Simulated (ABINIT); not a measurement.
# How the form of the self-energy moves the gap of FeAs2 (Lollingite), part 2 of 2

Aim: compare treatments of exchange, screening and correlation for the gap of FeAs2 (Lollingite).

ABINIT 10.8.3; LDA and many-body steps on it, plane waves. Known limits of the many-body steps: not at the basis limit; mesh may overstate the screening; no spin polarisation; d states lean on the start; no spin-orbit coupling; coarse k mesh.

So far. Step 5 (G0W0, Hybertsen-Louie plasmon pole): Against G0W0 in ABINIT (2×2×4 mesh, 148 bands, screening to 141.5 eV, Godby-Needs plasmon pole), the gap moves by +0.391 eV. Step 6 (G0W0, Engel-Farid plasmon pole): Against G0W0 in ABINIT (2×2×4 mesh, 148 bands, screening to 141.5 eV, Godby-Needs plasmon pole), the gap moves by −0.011 eV.

### 7. One-shot Hartree-Fock

This step: one-shot Hartree-Fock on LDA, plane waves, norm-conserving pseudopotentials.

Input file run.abi:

```
acell 3*1.0 Angstrom
rprim 
  5.301200000000 0.000000000000 0.000000000000
  0.000000000000 5.985800000000 0.000000000000
  0.000000000000 0.000000000000 2.882200000000
ntypat 2
znucl 26 33
natom 6
typat 1 1 2 2 2 2
xred 
  0.000000000000 0.000000000000 -0.000000000000
  0.500000000000 0.500000000000 0.500000000000
  0.176300000000 0.362400000000 -0.000000000000
  0.823700000000 0.637600000000 -0.000000000000
  0.676300000000 0.137600000000 0.500000000000
  0.323700000000 0.862400000000 0.500000000000
pp_dirpath "pseudos"
pseudos "Fe.upf, As.upf"
ecut 65
ngkpt 2 2 4
nshiftk 1
shiftk 0 0 0
kptopt 1
chksymbreak 0
istwfk *1
occopt 1
irdwfk 1
optdriver 4
nband 66
gwcalctyp 5
ecutsigx 65
symsigma 1
nkptgw 4
kptgw 
  0.0000000000 0.5000000000 0.2500000000
  0.0000000000 0.0000000000 0.2500000000
  0.5000000000 0.5000000000 0.5000000000
  0.0000000000 0.0000000000 0.0000000000
bdgw 
  61 64
  61 64
  61 64
  61 64
ixc_sigma 40
fftgw 31
indata_prefix "in"
outdata_prefix "out"
tmpdata_prefix "tmp"
```

Command:

```console
> OMP_NUM_THREADS=1 mpirun -n 8 abinit run.abi > log
```

Numbers of over 12 decimals in the logs are rounded to 6 here.

Output:

```text
.Version 10.8.3 of ABINIT. v10.8.2 released Aug 2026.

 Symmetries : space group Pn n m (# 58); Bravais oP (primitive ortho.)
[... echo of the input left out ...]
== DATASET  1 ==================================================================
-   mpi_nproc: 8, omp_nthreads: 1 (-1 if OMP is not activated)

--- !DatasetInfo
iteration_state: {dtset: 1, }
dimensions: {natom: 6, nkpt: 12, mband: 66, nsppol: 1, nspinor: 1, nspden: 1, mpw: 15496, }
cutoff_energies: {ecut:  65.0, pawecutdg:  -1.0, }
[...]
Band     E0 <VxcDFT>   SigX SigC(E0)      Z dSigC/dE  Sig(E)    E-E0       E
[...]
63  11.406 -27.004 -23.531   0.000   1.000   0.000 -23.531   3.473  14.879
       64  12.282 -14.595 -10.086   0.000   1.000   0.000 -10.086   4.509  16.791

== END DATASET(S) ==============================================================
================================================================================

 -outvars: echo values of variables after computation  --------
           etotal      0.0000000000E+00
            nband          66
             nkpt          12
          spgroup          58
 [... the other variables as echoed above ...]

 Calculation completed.
```

The job ended after 12 s (8 MPI ranks of Arm Neoverse V2, shared host; peak memory 6.9 GiB; 96 s of CPU time).

This step gave:

```yaml
quasiparticle_gap_on_the_mesh: 4.603 eV
starting_gap_on_the_mesh: 0.2727 eV
k_of_the_valence_top: 0, 0, 0.25
k_of_the_conduction_bottom: 0, 0, 0.25
least_direct_quasiparticle_gap_on_the_computed_points: 4.603 eV
```

Against G0W0 in ABINIT (2×2×4 mesh, 148 bands, screening to 141.5 eV, Godby-Needs plasmon pole), the gap moves by +4.253 eV.

### 8. Screening, 2×2×4 mesh, 148 bands, screening to 141.5 eV

This step: RPA screening on LDA, plane waves, norm-conserving pseudopotentials.

Edit run.abi of step 7 so:

```diff
@@ -27,20 +27,13 @@
 irdwfk 1
-optdriver 4
-nband 66
-gwcalctyp 5
-ecutsigx 65
-symsigma 1
-nkptgw 4
-kptgw 
-  0.0000000000 0.5000000000 0.2500000000
-  0.0000000000 0.0000000000 0.2500000000
-  0.5000000000 0.5000000000 0.5000000000
-  0.0000000000 0.0000000000 0.0000000000
-bdgw 
-  61 64
-  61 64
-  61 64
-  61 64
-ixc_sigma 40
-fftgw 31
+optdriver 3
+nband 148
+ecuteps 5.2
+inclvkb 2
+awtr 1
+symchi 1
+gwcalctyp 2
+nfreqre 16
+freqremax 40 eV
+nfreqim 8
+spmeth 0
 indata_prefix "in"
@@ -48 +41,2 @@
 tmpdata_prefix "tmp"
+gwmem 10
```

Output:

```text
.Version 10.8.3 of ABINIT. v10.8.2 released Aug 2026.

 Symmetries : space group Pn n m (# 58); Bravais oP (primitive ortho.)
[... echo of the input left out ...]
== DATASET  1 ==================================================================
-   mpi_nproc: 8, omp_nthreads: 1 (-1 if OMP is not activated)

--- !DatasetInfo
iteration_state: {dtset: 1, }
dimensions: {natom: 6, nkpt: 12, mband: 148, nsppol: 1, nspinor: 1, nspden: 1, mpw: 15496, }
cutoff_energies: {ecut:  65.0, pawecutdg:  -1.0, }
electrons: {nelect:   1.24000000E+02, charge:   0.00000000E+00, occopt:   1.00000000E+00, tsmear:   1.00000000E-02, }

 SCREENING: Calculation of the susceptibility and dielectric matrices

 Based on a program developped by R.W. Godby, V. Olevano, G. Onida, and L. Reining.
 Incorporated in ABINIT by V. Olevano, G.-M. Rignanese, and M. Torrent.
.Using double precision arithmetic ; gwpc =  8

[... cell and pseudopotentials left out ...]
--------------------------------------------------------------------------------

 ==== K-mesh for the wavefunctions ====
 Number of points in the irreducible wedge :    12
[... list of points left out ...]
 Together with  8 symmetry operations and time-reversal symmetry
 yields    16 points in the full Brillouin Zone.

 ==== Q-mesh for the screening function ====
 Number of points in the irreducible wedge :    12
[... list of points left out ...]
 Together with  8 symmetry operations and time-reversal symmetry
 yields    16 points in the full Brillouin Zone.

 setmesh: FFT mesh size selected  =    54x   60x   30
          total number of points  =        97200

 vcoul_init : cutoff-mode = AUXILIARY_FUNCTION
 q-points for optical limit:   1
     1)      0.000010    0.000020    0.000030

- screening: taking advantage of time-reversal symmetry
- Maximum band index for partially occupied states nbvw = 62
- Remaining bands to be divided among processors   nbcw = 86
- Number of bands treated by each node ~10

 Number of electrons calculated from density =  124.0000; Expected =  124.0000
 average of density, n =  0.200911
 r_s =    1.0592
 omega_plasma =   43.2372 [eV]

 calculating chi0 at frequencies [eV] :
  1    0.000000E+00    0.000000E+00
  2    2.666667E+00    0.000000E+00
  3    5.333333E+00    0.000000E+00
[...]
23    0.000000E+00    1.101177E+02
 24    0.000000E+00    1.550469E+02

--------------------------------------------------------------------------------
  q-point number  1        q = ( 0.000000, 0.000000, 0.000000) [r.l.u.]
--------------------------------------------------------------------------------
[... chi0 elements left out ...]
  [... further frequencies ...]

 No. of calculated frequencies >  15, stop printing
 For q-point:  0.000010 0.000020 0.000030
  dielectric constant =  26.8692
  dielectric constant without local fields =  27.8857

  Average fulfillment of the sum rule on Im[epsilon] for q-point    1 :     26.63  [%]
[... wings left out ...]
  q-point number  2        q = ( 0.500000, 0.000000, 0.000000) [r.l.u.]
--------------------------------------------------------------------------------
[... chi0 elements left out ...]
  [... further frequencies ...]

 No. of calculated frequencies >  15, stop printing
  Average fulfillment of the sum rule on Im[epsilon] for q-point    2 :     29.69  [%]

 [... 10 further q-points ...]
```

The job ended after 11 min (8 MPI ranks; peak memory 3.6 GiB).

Numbers from this step:

```
ε∞ with local fields, on this mesh, along the program's q direction : 26.87
the same without local fields                                       : 27.89
plasma frequency                                                    : 43.24 eV
plane waves in the screening matrix                                 : 345
```

### 9. G0W0, contour deformation

This step: G0W0 on LDA, plane waves, norm-conserving pseudopotentials.

Edit run.abi of step 8 so:

```diff
@@ -27,13 +27,21 @@
 irdwfk 1
-optdriver 3
+optdriver 4
 nband 148
+gwcalctyp 2
+ecutsigx 65
+symsigma 1
+nkptgw 4
+kptgw 
+  0.0000000000 0.5000000000 0.2500000000
+  0.0000000000 0.0000000000 0.2500000000
+  0.5000000000 0.5000000000 0.5000000000
+  0.0000000000 0.0000000000 0.0000000000
+bdgw 
+  61 64
+  61 64
+  61 64
+  61 64
 ecuteps 5.2
-inclvkb 2
-awtr 1
-symchi 1
-gwcalctyp 2
-nfreqre 16
-freqremax 40 eV
-nfreqim 8
-spmeth 0
+irdscr 1
+gwmem 00
 indata_prefix "in"
@@ -41,2 +49 @@
 tmpdata_prefix "tmp"
-gwmem 10
```

Output:

```text
.Version 10.8.3 of ABINIT. v10.8.2 released Aug 2026.

 Symmetries : space group Pn n m (# 58); Bravais oP (primitive ortho.)
[... echo of the input left out ...]
== DATASET  1 ==================================================================
-   mpi_nproc: 8, omp_nthreads: 1 (-1 if OMP is not activated)

--- !DatasetInfo
iteration_state: {dtset: 1, }
dimensions: {natom: 6, nkpt: 12, mband: 148, nsppol: 1, nspinor: 1, nspden: 1, mpw: 15496, }
cutoff_energies: {ecut:  65.0, pawecutdg:  -1.0, }
[...]
Band     E0 <VxcDFT>   SigX SigC(E0)      Z dSigC/dE  Sig(E)    E-E0       E
[...]
64  12.282 -14.595 -10.086  -3.410   0.773  -0.293 -13.745   0.850  13.132
       64   0.000   0.000   0.000  -0.009   0.000   0.000  -0.007  -0.007  -0.007

== END DATASET(S) ==============================================================
================================================================================

 -outvars: echo values of variables after computation  --------
           etotal      0.0000000000E+00
            nband         148
             nkpt          12
          spgroup          58
 [... the other variables as echoed above ...]

 Calculation completed.
```

Run time: 32 s. Hardware: 8 MPI ranks; peak memory 1.9 GiB; 4.2 min of CPU time.

This step gave:

| Item | Value |
| --- | --- |
| G0W0 gap on the mesh | 0.3550 eV |
| starting gap on the mesh | 0.2727 eV |
| k of the valence top | 0, 0, 0 |
| k of the conduction bottom | 0, 0, 0.25 |
| least direct G0W0 gap on the computed points | 0.6930 eV |

Against G0W0 in ABINIT (2×2×4 mesh, 148 bands, screening to 141.5 eV, Godby-Needs plasmon pole), the gap moves by +0.005 eV.

### 10. Side by side

Times are wall times on 8 MPI ranks of Arm Neoverse V2, shared host, good to a factor of about two. A run's time includes the screening step that it read.

```tsv
run	mesh	bands	screening cutoff (eV)	DFT gap (eV)	gap on the mesh (eV)	direct (eV)	ε∞ used	time
G0W0, Godby-Needs plasmon pole	2×2×4	148	141.5	0.273	0.350	0.737	26.87	5.8 min
G0W0, Hybertsen-Louie plasmon pole	2×2×4	148	141.5	0.273	0.741	0.790	26.87	5.8 min
G0W0, Engel-Farid plasmon pole	2×2×4	148	141.5	0.273	0.339	0.765	26.87	5.7 min
one-shot Hartree-Fock	2×2×4	-	-	0.273	4.603	4.603	-	12 s
G0W0, contour deformation	2×2×4	148	141.5	0.273	0.355	0.693	26.87	12 min
```

### 11. Results

```yaml
g0w0_godby_needs_plasmon_pole: 0.350 eV
g0w0_hybertsen_louie_plasmon_pole: 0.741 eV
g0w0_engel_farid_plasmon_pole: 0.339 eV
one_shot_hartree_fock: 4.603 eV
g0w0_contour_deformation: 0.355 eV
known_limits: not at the basis limit; mesh may overstate the screening; no spin polarisation; d states lean on the start; no spin-orbit coupling; coarse k mesh
```

G0W0, Hybertsen-Louie plasmon pole: +0.391 eV against G0W0, Godby-Needs plasmon pole. G0W0, Engel-Farid plasmon pole: −0.011 eV against G0W0, Godby-Needs plasmon pole. One-shot Hartree-Fock: +4.253 eV against G0W0, Godby-Needs plasmon pole. G0W0, contour deformation: +0.005 eV against G0W0, Godby-Needs plasmon pole. Bare exchange alone opens the gap to 4.60 eV; against G0W0, correlation takes back 4.25 eV. Against experiment, by G0W0, Godby-Needs plasmon pole: the gap of 0.35 eV lies +0.15 eV from the measured 200 meV (transport, 2013). These are gaps on the mesh, at modest bands and cutoff. The calculation has static nuclei and no excitons; a measured gap holds zero-point and thermal motion, which mostly lowers it. Bands and cutoff are finite, so the gap is not at the basis limit. The miss can reach some tenths of an eV and take either sign; the mesh is an error of its own. The 2×2×4 mesh is coarse for this cell, which bears on the long-range parts of exchange and screening. For the LDA start: The RPA ε∞ on this mesh reaches over 25; with a narrow direct gap a coarse mesh can overstate it, and the correction is then too small. The runs have no spin polarisation. For a closed low-spin shell that is the natural state; where a d or f shell is open it is a constraint, and the gap is then not the crystal's own. With d states at the gap, one-shot GW leans hard on its start. The many-body steps are scalar-relativistic: spin-orbit coupling is not in them.

[Paths, hosts, dates, memory and timing lines, banners, echoed tables and standing remarks are left out of the program output.]

[Logs are printed without paths, hosts, clocks, repeated set-up lines and the standing remarks that a program may print on its own settings, such as how far it seeks lower states.]

[Runs of the session that timed out or met a known fault of the program may be left out.]

[Hosts, paths, dates, database ids (printed as entryN), source tags and the programs' standing remarks are cut or masked in the printed files.]

[G0W0 gaps are taken among the corrected bands and points alone; a level outside them can change the order at an edge.]

[Where the unnamed code stands beside ABINIT at settings called matched, ABINIT's density can come from a denser mesh and the files from another edition; pairs whose starting gaps differed by over 0.03 eV were left out, so agreement reads better than it is.]
